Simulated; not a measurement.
# Calculated records

## LiBr (Fm-3m): from the cell to its phonons

It takes space group Fm-3m (No. 225, cubic). The conventional cell has a = 5.310 Å, b = 5.310 Å, c = 5.310 Å, α = 90.00°, β = 90.00°, γ = 90.00°. Nearest to Li lie 6 Br at 2.66 Å. Nearest to Br lie 6 Li at 2.66 Å. Farther neighbours and most contacts between anions are not listed.

```yaml
method: DFT LDA, scalar-relativistic, plane waves, PAW
program: unnamed code
settings_of_one_run: cutoff 420 eV, 8×8×8 k-mesh, 4×4×4 q-mesh, fixed occupations
cost: 5 runs, 98 s in all on 4 threads of AMD EPYC 7R43, shared host (the runs of this entry)
notes: With the macroscopic field of the longitudinal modes the top of the zone-centre spectrum lies at 347 cm⁻¹, against 196 cm⁻¹ without it. These are harmonic frequencies at zero temperature: anharmonic shifts, linewidths and thermal expansion are left out.
space_group_after_relaxation_within_0p01_a: Fm-3m
volume_per_atom: 18.7 Å³
gap_on_the_k_mesh: 5.15 eV
highest_optical_mode_at_the_zone_centre_no_lo_to_term: 196 cm⁻¹
top_of_the_zone_centre_spectrum_with_the_field: 347 cm⁻¹
lowest_optical_zone_centre_mode: 196 cm⁻¹
mean_high_frequency_dielectric_constant: 3.69
mean_static_dielectric_constant: 11.6
largest_born_charge_third_of_the_trace: 1.21 e
lowest_mode_on_the_q_mesh_acoustic_modes_at_gamma_apart: 56.2 cm⁻¹
highest_frequency_on_the_path_or_at_a_solved_wavevector: 374 cm⁻¹
zero_point_energy_per_atom: 30.8 meV
heat_capacity_at_300_k: 23.4 J/(mol atoms K)
vibrational_entropy_at_300_k: 35.0 J/(mol atoms K)
debye_temperature_second_moment: 344 K
imaginary_modes_on_the_4x4x4_q_mesh: none
```

The structure is a minimum as far as tested: no mode is imaginary at the 8 irreducible wavevectors of the 4×4×4 mesh, and the softest away from the acoustic zeros lies at 56 cm⁻¹. Without the field, the optical modes at Γ form one degenerate level at 196 cm⁻¹.

[Logs are printed without paths, hosts, clocks, repeated set-up lines and the standing remarks that a program may print on its own settings, such as how far it seeks lower states.]

[Hosts, paths, dates, database ids (printed as entryN), source tags and the programs' standing remarks are cut or masked in the printed files.]
